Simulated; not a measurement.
# Ni_Si in SiC (F-43m), charge +1, part 2 of 2

How does the lattice of SiC (F-43m) respond to Ni_Si at charge +1, and which states lie at the filling edge? The model is a cell of 54 host atoms with 1 Si taken out and 1 Ni put in.

Plane-wave PAW DFT, r2SCAN; relaxation and single points of a defect supercell at fixed charge in a uniform background.

So far: Set-up; Relaxing the atoms, r2SCAN.

### Step 3. Levels and charges at this geometry

Level of this step: plane-wave PAW DFT, r2SCAN; single point of a charged defect supercell on the structure relaxed with r2SCAN; PAW set soft_1.

This run also reports how far each state near the gap is spread, and the spin density at the nuclei.

qp1_M1.point/input.yaml reads:

```yaml
crystal:
  checkpoint: "../qp1_M1.relax.run"
  host: checkpoint
total_charge: 1
basis:
  ecutwfc: 500
  xc_grid: 2
hamiltonian:
  xc: r2scan
  pseudopotentials: { kind: paw, paw: { folder: soft_1 } }
kpoints:
  mp_grid: { grid: [2, 2, 2], shift: [0.5, 0.5, 0.5] }
magnetization:
  spin_polarized: true
  initial_magnetization: 1
  spin_locking: { lock_magnetization: hard }
scf:
  occupations: { method: fixed }
  max_iter: 60
output:
  forces: true
  eigenvalues: true
  charged_corrections:
    epsilon: 7.06
    static_epsilon: 10.43
    defect_position: [0.333333, 0.666667, 0.666667]
  eigenstates: { localisation: true }
  populations: true
  efg: {}
  band_densities: [{ bands: [v1, v1] }, { bands: [c1, c1] }]
  write_density: true
  write_potential: true
  volumetric_format: npy
checkpoint:
  read: "../qp1_M1.relax.run"
  write: "../qp1_M1.point.run"
  compress: false
  write_wavefunctions: false
  write_every: 100000
```

Launch:

```bash
$ dft run input.yaml --threads 4 --pin off --max-ram 7536MiB --backend cpu --events-out ev --progress --plain --runs-dir out
```

Numbers of over 12 decimals in the logs are rounded to 6 here.

Log:

```text
[...]
Warning: at least one further symmetry operation maps every atom of the structure, as the run holds it, onto an atom to within 1.28e-5 (fractional), and is not used: to satisfy it, and what else the atoms miss by up to 2.00e-5, twice [...]
[...]
crystal.checkpoint: the structure is that of <dir>, a `relax` run, at its step 7: its result, under r2scan at a charge of 1 e; 54 atoms read, 0 with a starting moment; crystal.structure_sha256 for this input is
[...]
Crystal: 54 atoms, lattice volume = 558.142 Å³
Basis set: ecut = 500 eV, 14163 PW (Γ), exchange–correlation on 144×144×144 points (8 copies of the dense FFT grid, shifted against one another)
Bands: 169, of which v1, the nominal top of the filled ones, is band 115 counted from 1 (114 counted from 0)
Symmetry: 1 space group operations
[...]
k-points: 4 of 8 (time reversal used)
[...]
Stability of the state it starts from, as read at its close in the collinear treatment: not read, because the mixer in use, unlike msr1, does not test its closes by its own steps (another_mixer); its run was given moments
Starting moments: Σ|m| = 1 μB on 54 of 54 sites; this step starts from the density that it was given
[...]
SCF iter   1: F=—  HF=-29277.947246 eV  |F-HF|=—  |Δ(HF+E_count)|=         —  Δρ=8.14e-7 (↑8.11e-7 ↓8.14e-7)  dr2=9.87e-9  dr2_τ=7.36e-11  dr2_m=2.36e-11  M=1.000 μB ∫|m|=1.191 μB  β_m=1.20  ethr=1.36e-11  ⟨swp⟩=3.0  Hψ=3194  notcnv=0
[...]
SCF iter   2: F=-29277.947246 eV  HF=-29277.947246 eV  |F-HF|=2.22e-9  |Δ(HF+E_count)|=   1.87e-9  Δρ=6.17e-7 (↑6.11e-7 ↓6.17e-7)  dr2=5.89e-9  dr2_τ=3.84e-11  dr2_m=1.01e-11  M=1.000 μB ∫|m|=1.191 μB  ethr=4.31e-12  ⟨swp⟩=6.9  Hψ=5793  notcnv=0
SCF 1 converged in 2 iterations: F = -29277.947246 eV  dr2 = 5.89e-9
[...]
this state was not tested for a lower state beside it, because the mixer in use, unlike msr1, does not test its closes by its own steps (another_mixer; see scf.mixing.algorithm and scf.lower_state_search)
SCF converged after 2 iterations
Magnetization: 1.0000 μB (115.0000 up, 114.0000 down)
Absolute magnetization: 1.1927 μB (∫|ρ↑−ρ↓|, with the PAW one-centre terms)
[...]
Per-site moments (μB) at R_I (Å): [(0.000146175, 0.777209), (-0.000467545, 0.775546), (0.000225878, 0.777278), [... 51 left out ...]
Free energy (F): -29277.947246 eV
[...]
Internal energy: -29277.947246 eV  (E = F + TS)
E sigma→0 (E₀):  -29277.947246 eV
Fermi energy:    9.920219 (↑ 9.920219, ↓ 9.202599) eV
[...]
--- Forces (eV/Å), atoms counted from 1 ---
  atom   1  Si    -0.00043309     0.00072217    -0.00065802
  atom   2  C      0.00017059    -0.00006740     0.00033808
  [... 15 atoms left out ...]
  atom  18  C      0.00000205     0.00012177     0.00061163
  [... 2 atoms left out ...]
  atom  21  Si    -0.00050156     0.00079972     0.00042196
  [... 1 atom left out ...]
  atom  23  Si    -0.00043975     0.00057551    -0.00012705
  [... 6 atoms left out ...]
  atom  30  C      0.00098637     0.00008279     0.00087701
  atom  31  Si     0.00057077    -0.00110356     0.00040552
  [... 2 atoms left out ...]
  atom  34  C      0.00051126    -0.00003704     0.00011868
  atom  35  Ni    -0.00076449    -0.00047908    -0.00083214
  atom  36  C      0.00055864     0.00115681     0.00057402
  [... 14 atoms left out ...]
  atom  51  Si     0.00133316    -0.00001092     0.00149335
  [... 1 atom left out ...]
  atom  53  Si     0.00047437    -0.00127054     0.00044614
  [... 1 atom left out ...]
  max |Σ_I F_I| component: 6.63e-3 eV/Å
--- PAW observables at the nuclei: V_zz in 10²¹ V/m², potentials from the cell's mean, atoms counted from 1 ---
  [... 34 lines on atoms farther from the defect left out ...]
  atom  18  C  V_zz =    +2.616845   η = 0.0307   by run symmetry: allowed
            electrostatic potential = -417.805137 V   contact ρ = 866.824007 e/Å³   contact ρ_s (e/Å³): all electrons +0.202119, valence +0.224933
  [... 4 lines on atoms farther from the defect left out ...]
  atom  21  Si V_zz =    +1.110691   η = 0.2977   by run symmetry: allowed
[...]
atom  23  Si V_zz =    +1.079993   η = 0.4697   by run symmetry: allowed
[...]
atom  30  C  V_zz =    +2.616717   η = 0.0307   by run symmetry: allowed
[...]
atom  31  Si V_zz =    +1.080599   η = 0.4698   by run symmetry: allowed
[...]
atom  34  C  V_zz =    +2.616852   η = 0.0307   by run symmetry: allowed
[...]
atom  35  Ni V_zz =    +0.765769   η = 0.0026   by run symmetry: allowed
[...]
atom  36  C  V_zz =    +2.863531   η = 0.0000   by run symmetry: allowed
[...]
atom  51  Si V_zz =    +1.110514   η = 0.2980   by run symmetry: allowed
[...]
atom  53  Si V_zz =    +1.080559   η = 0.4699   by run symmetry: allowed
[...]
--- Charged-cell corrections in eV (Makov–Payne, q = +1.000 e, ε = 7.060 of the electrons, 10.430 with the ions) ---
[...]
E_corr1          = +0.357746  (monopole, q²α_M/2εL)
  F Makov-Payne    = n/a  (the rows are of the electrons' constant alone; dft place-levels tells what screens the charge)
[...]
--- Band table (eV; the first three rows and the last of 8) ---
[...]
[... further k-points left out ...]
--- Löwdin populations: 54 sites ---
  site symbol       q [e]    m [muB]
     0     Si      2.9299     0.0002
     1      C      4.9607    -0.0008
  [... 15 atoms left out ...]
    17      C      4.8435     0.0794
  [... 2 atoms left out ...]
    20     Si      2.9534     0.0072
  [... 1 atom left out ...]
    22     Si      2.9511     0.0026
  [... 6 atoms left out ...]
    29      C      4.8435     0.0794
    30     Si      2.9511     0.0026
  [... 2 atoms left out ...]
    33      C      4.8435     0.0794
    34     Ni     17.0474     0.6141
    35      C      4.8338     0.0801
  [... 14 atoms left out ...]
    50     Si      2.9534     0.0072
  [... 1 atom left out ...]
    52     Si      2.9511     0.0026
  [... 1 atom left out ...]
  spilling = 0.009502 (of n_electrons = 229.000000)
--- Band densities, each state counted as filled ---
  window                                       electrons  max residual (eV)  cut levels
  bands: [v1, v1]                    1.000000 + 1.000000             3.4e-5           0
  bands: [c1, c1]                    1.000000 + 1.000000             3.3e-5           2
```

Wall time 57 s (4 threads of Arm Neoverse V1, shared host); peak memory 2.8 GiB.

From eigenstates.tsv, first k-point; energies on the run's zero. The participation number counts the atoms that a state is spread over, of 54; bands count from 0.

| spin | band | energy (eV) | occupation | participation | largest share on | share |
| --- | --- | --- | --- | --- | --- | --- |
| down | 108 | 8.594 | 1.00 | 32.3 | Ni35 | 0.07 |
| down | 109 | 8.634 | 1.00 | 34.2 | C10 | 0.05 |
| down | 110 | 8.817 | 1.00 | 30.2 | Ni35 | 0.09 |
| down | 111 | 8.817 | 1.00 | 30.2 | Ni35 | 0.09 |
| down | 112 | 9.203 | 1.00 | 33.5 | C10 | 0.05 |
| down | 113 | 9.203 | 1.00 | 33.5 | C10 | 0.05 |
| down | 114 | 10.389 | 0.00 | 5.1 | Ni35 | 0.37 |
| down | 115 | 10.780 | 0.00 | 5.7 | Ni35 | 0.34 |
| down | 116 | 10.780 | 0.00 | 5.7 | Ni35 | 0.34 |
| down | 117 | 12.453 | 0.00 | 48.9 | Si9 | 0.03 |
| down | 118 | 12.489 | 0.00 | 48.5 | Si9 | 0.03 |
| up | 109 | 8.623 | 1.00 | 33.1 | C10 | 0.06 |
| up | 110 | 8.774 | 1.00 | 35.1 | C36 | 0.06 |
| up | 111 | 8.774 | 1.00 | 35.1 | C36 | 0.06 |
| up | 112 | 9.177 | 1.00 | 32.7 | C10 | 0.05 |
| up | 113 | 9.177 | 1.00 | 32.7 | C10 | 0.05 |
| up | 114 | 9.920 | 1.00 | 6.4 | Ni35 | 0.28 |
| up | 115 | 10.316 | 0.00 | 7.5 | Ni35 | 0.23 |
| up | 116 | 10.316 | 0.00 | 7.5 | Ni35 | 0.23 |
| up | 117 | 12.435 | 0.00 | 49.1 | Si9 | 0.03 |
| up | 118 | 12.470 | 0.00 | 48.6 | Si9 | 0.03 |
| up | 119 | 12.470 | 0.00 | 48.6 | Si9 | 0.03 |

Under r2SCAN at the first k-point of a 2×2×2 shifted mesh, the highest filled state is spin up, spread over 6 of 54 atoms, and the lowest empty one, 0.40 eV above it, is spin up, spread over 7 of 54 atoms.

Valence electrons by atom (Löwdin), nearest atoms first, with the excess over far atoms of the same element, which can also hold differences between inequivalent host sites (the log counts sites from 0):

| atom | distance from the centre (Å) | electrons | excess |
| --- | --- | --- | --- |
| Ni35 | 0.01 | 17.047 | - |
| C36 | 1.93 | 4.834 | -0.113 |
| C34 | 1.93 | 4.843 | -0.103 |
| C18 | 1.94 | 4.843 | -0.103 |
| C30 | 1.94 | 4.843 | -0.103 |
| Si23 | 3.08 | 2.951 | 0.019 |
| Si53 | 3.08 | 2.951 | 0.019 |
| Si21 | 3.08 | 2.953 | 0.022 |

The largest moments in the atoms' spheres: Ni35 0.63, C36 0.04, C30 0.03, C18 0.03, C34 0.03, C50 -0.01 μB.

Isotropic hyperfine couplings from the contact spin densities (Fermi contact term with core polarisation, no dipolar part), the largest:

| atom | isotope | distance from the centre (Å) | contact spin density (e/Å³) | A (MHz) |
| --- | --- | --- | --- | --- |
| C30 | 13C | 1.94 | 0.202 | 33.7 |
| C34 | 13C | 1.93 | 0.202 | 33.7 |
| C18 | 13C | 1.94 | 0.202 | 33.7 |
| C36 | 13C | 1.93 | 0.182 | 30.4 |
| C42 | 13C | 4.75 | 0.105 | 17.5 |
| C20 | 13C | 4.74 | 0.105 | 17.5 |
| C50 | 13C | 4.74 | 0.105 | 17.5 |
| Ni35 | 61Ni | 0.01 | -0.265 | 15.7 |
| C24 | 13C | 4.74 | 0.0823 | 13.7 |
| C32 | 13C | 4.74 | 0.0823 | 13.7 |

Spin density in the ac plane at fractional y = 0.667, through the centre, with atoms of Si and Ni within 0.45 Å of it.

Values in e/Å³, 13 rows by 16 columns, each cell a mean:
```
0.0 0.0 0.0 0.0 0.0 0.0 0.0 0.0 0.0 0.0 0.0 0.0 0.0 0.0 0.0 0.0
0.0 0.0 0.0 0.0 0.0 0.0 0.0 0.0 0.0 0.0 0.0 0.0 0.0 0.0 0.0 0.0
0.0 0.0 0.0 0.0 0.0 0.0 0.0 0.0 0.0 0.0 0.0 0.0 0.0 0.0 0.0 0.0
0.0 0.0 0.0 0.0 0.3 0.6 0.0 0.0 0.0 0.0 0.0 0.0 0.0 0.0 0.0 0.0
0.0 0.0 0.0 0.0 0.2 1.2 0.4 0.0 0.0 0.0 0.0 0.0 0.0 0.0 0.0 0.0
0.0 0.0 0.0 0.0 0.0 0.0 0.0 0.0 0.0 0.0 0.0 0.0 0.0 0.0 0.0 0.0
0.0 0.0 0.0 0.0 0.0 0.0 0.0 0.0 0.0 0.0 0.0 0.0 0.0 0.0 0.0 0.0
0.0 0.0 0.0 0.0 0.0 0.0 0.0 0.0 0.0 0.0 0.0 0.0 0.0 0.0 0.0 0.0
0.0 0.0 0.0 0.0 0.0 0.0 0.0 0.0 0.0 0.0 0.0 0.0 0.0 0.0 0.0 0.0
0.0 0.0 0.0 0.0 0.0 0.0 0.0 0.0 0.0 0.0 0.0 0.0 0.0 0.0 0.0 0.0
0.0 0.0 0.0 0.0 0.0 0.0 0.0 0.0 0.0 0.0 0.0 0.0 0.0 0.0 0.0 0.0
0.0 0.0 0.0 0.0 0.0 0.0 0.0 0.0 0.0 0.0 0.0 0.0 0.0 0.0 0.0 0.0
0.0 0.0 0.0 0.0 0.0 0.0 0.0 0.0 0.0 0.0 0.0 0.0 0.0 0.0 0.0 0.0
```
Columns run along a (9.2 Å), rows up along c (9.2 Å). Atoms in or near the plane, at fractional coordinates: Si at (0.00, 0.00), Si at (0.00, 0.33), Si at (0.00, 0.67), Si at (0.33, 0.00), Si at (0.33, 0.34), Ni at (0.33, 0.67), Si at (0.67, 0.00), Si at (0.67, 0.34), Si at (0.67, 0.67).

Electrostatic potential energy in the ac plane at fractional y = 0.667, through the centre, with atoms of Si and Ni within 0.45 Å of it. With pseudopotentials it is smooth inside the atoms' cores, unlike the true potential.

Ten even steps from '0' (-25 eV) to '9' (11 eV), each cell a mean:
```
31179972130489960320699840
10379997301589996201699985
76789999876799999866899999
98889999998899999988899999
97569988997579988986589888
67657853468668743577568633
14788834645888710126788500
51589945983799821622899604
41279974684499961320699831
10279997433489985201689984
76689999876799999766799998
98789999998899999987899999
97568988897679988886589888
57657852367558742477568633
14778720115778710126778501
61489831631799821622799614
41279972230489961320699841
10379997301589996201689984
76789999876799999866899999
98889999998899999988899999
97568988887579988986589888
57657852367558742477568632
03778720115778610026788501
61489831641799722722899604
```
Columns run along a (9.2 Å; values clipped at the 3rd and 97th percentile), rows up along c (9.2 Å). Atoms in or near the plane, at fractional coordinates: Si at (0.00, 0.00), Si at (0.00, 0.33), Si at (0.00, 0.67), Si at (0.33, 0.00), Si at (0.33, 0.34), Ni at (0.33, 0.67), Si at (0.67, 0.00), Si at (0.67, 0.34), Si at (0.67, 0.67).

Valence density in the ac plane at fractional y = 0.667, through the centre, with atoms of Si and Ni within 0.45 Å of it. It is the smooth field of the valence electrons, not physical close to the nuclei.

Values in e/Å³, 13 rows by 16 columns, each cell a mean:
```
 0  0  0  0  0  0  0  0  0  0  0  0  0  0  0  0
 1  1  0  0  0  0  1  0  0  0  0  1  1  0  0  0
 1  1  1  0  0  0  1  1  0  0  0  1  1  1  0  0
 0  1  1  1  6 13  2  1  1  0  0  1  1  1  1  0
 0  0  0  0  5 28  8  0  0  0  0  0  0  0  0  0
 1  1  0  0  0  1  1  0  0  0  0  1  0  0  0  0
 1  1  1  0  0  0  1  1  0  0  0  1  1  0  0  0
 1  1  1  1  0  0  1  1  1  0  0  1  1  1  1  0
 0  0  0  0  0  0  0  0  0  0  0  0  0  0  0  0
 0  0  0  0  0  0  0  0  0  0  0  0  0  0  0  0
 1  1  0  0  0  0  1  1  0  0  0  1  1  0  0  0
 1  1  1  1  0  0  1  1  1  0  0  1  1  1  0  0
 0  1  1  1  0  0  1  1  1  0  0  0  1  1  1  0
```
Columns run along a (9.2 Å), rows up along c (9.2 Å). Atoms in or near the plane, at fractional coordinates: Si at (0.00, 0.00), Si at (0.00, 0.33), Si at (0.00, 0.67), Si at (0.33, 0.00), Si at (0.33, 0.34), Ni at (0.33, 0.67), Si at (0.67, 0.00), Si at (0.67, 0.34), Si at (0.67, 0.67).

From the caveats of place-levels on the r2SCAN run of this state at a 2×2×2 shifted mesh, each cut to its opening words:

- charge +1 (1 μB): its alignment with the host at atomic sites is doubtful: the mean over the far sites moves by -0.2111 eV from their farther parts to their nearer, more than [...]
- charge +1 (1 μB): flagged: stability check not made

### Step 4. What came out

```
charge                                                                 : +1
total moment                                                           : 1.00 μB, locked in the input
energy gained in the first finished relaxation of this state as set up : 1.51 eV, from the randomly displaced start
largest displacement from the ideal sites                              : 0.05 Å
neighbours of Ni35                                                     : C 1.93, C 1.93, C 1.94, C 1.94, Si 3.08, Si 3.08, Si 3.08, Si 3.09, Si 3.09, Si 3.09, Si 3.09, Si 3.09, Si 3.09, Si 3.09 Å
correction by place-levels, image charge and alignment (r2SCAN)        : 0.22 eV
move of Ni35 off its site                                              : 0.00 Å
highest filled state at the first k-point                              : spin up, spread over 6 of 54 atoms
lowest empty state at the first k-point                                : 0.40 eV above it, spin up, spread over 7 of 54 atoms
largest moment in an atom's sphere                                     : 0.63 μB on Ni35
largest contact hyperfine coupling                                     : 34 MHz (13C, C30)
```

At charge +1 the cell relaxes by 1.51 eV from its start (a figure that depends in part on that start) in its first finished relaxation; after the last one (r2SCAN) atoms stand up to 0.05 Å from the ideal sites; at the first k-point the highest filled state is spread over 6 of 54 atoms and the lowest empty one lies 0.40 eV above it. place-levels (r2SCAN) holds charge +1 at 1 μB, and puts (+1/0) at 0.48 eV above the valence top, with a gap of 1.71 eV. The energy fell by 1.506 eV from the randomly displaced start; against the sites as typed, C30 ends farthest off, by 0.05 Å, once the mean shift is taken out. Against a neutral run at the same places, place-levels reads the difference in charge as narrow (1.16 Å where it is widest against the cell, wide from 1.31 Å); the carrier so read can be that of either run. Keep in mind: r2SCAN makes the gap too small and tends to spread out bound carriers.

[Logs are printed without paths, hosts, clocks, repeated set-up lines and the standing remarks that a program may print on its own settings, such as how far it seeks lower states.]

[Hosts, paths, dates, database ids (printed as entryN), source tags and the programs' standing remarks are cut or masked in the printed files.]

[A defect's name tells the site on which it was built; relaxed atoms can leave that site.]

[For some hosts the program warned that the k-mesh of the response run may be too coarse for force constants and the static dielectric constant; such warnings are not shown here.]
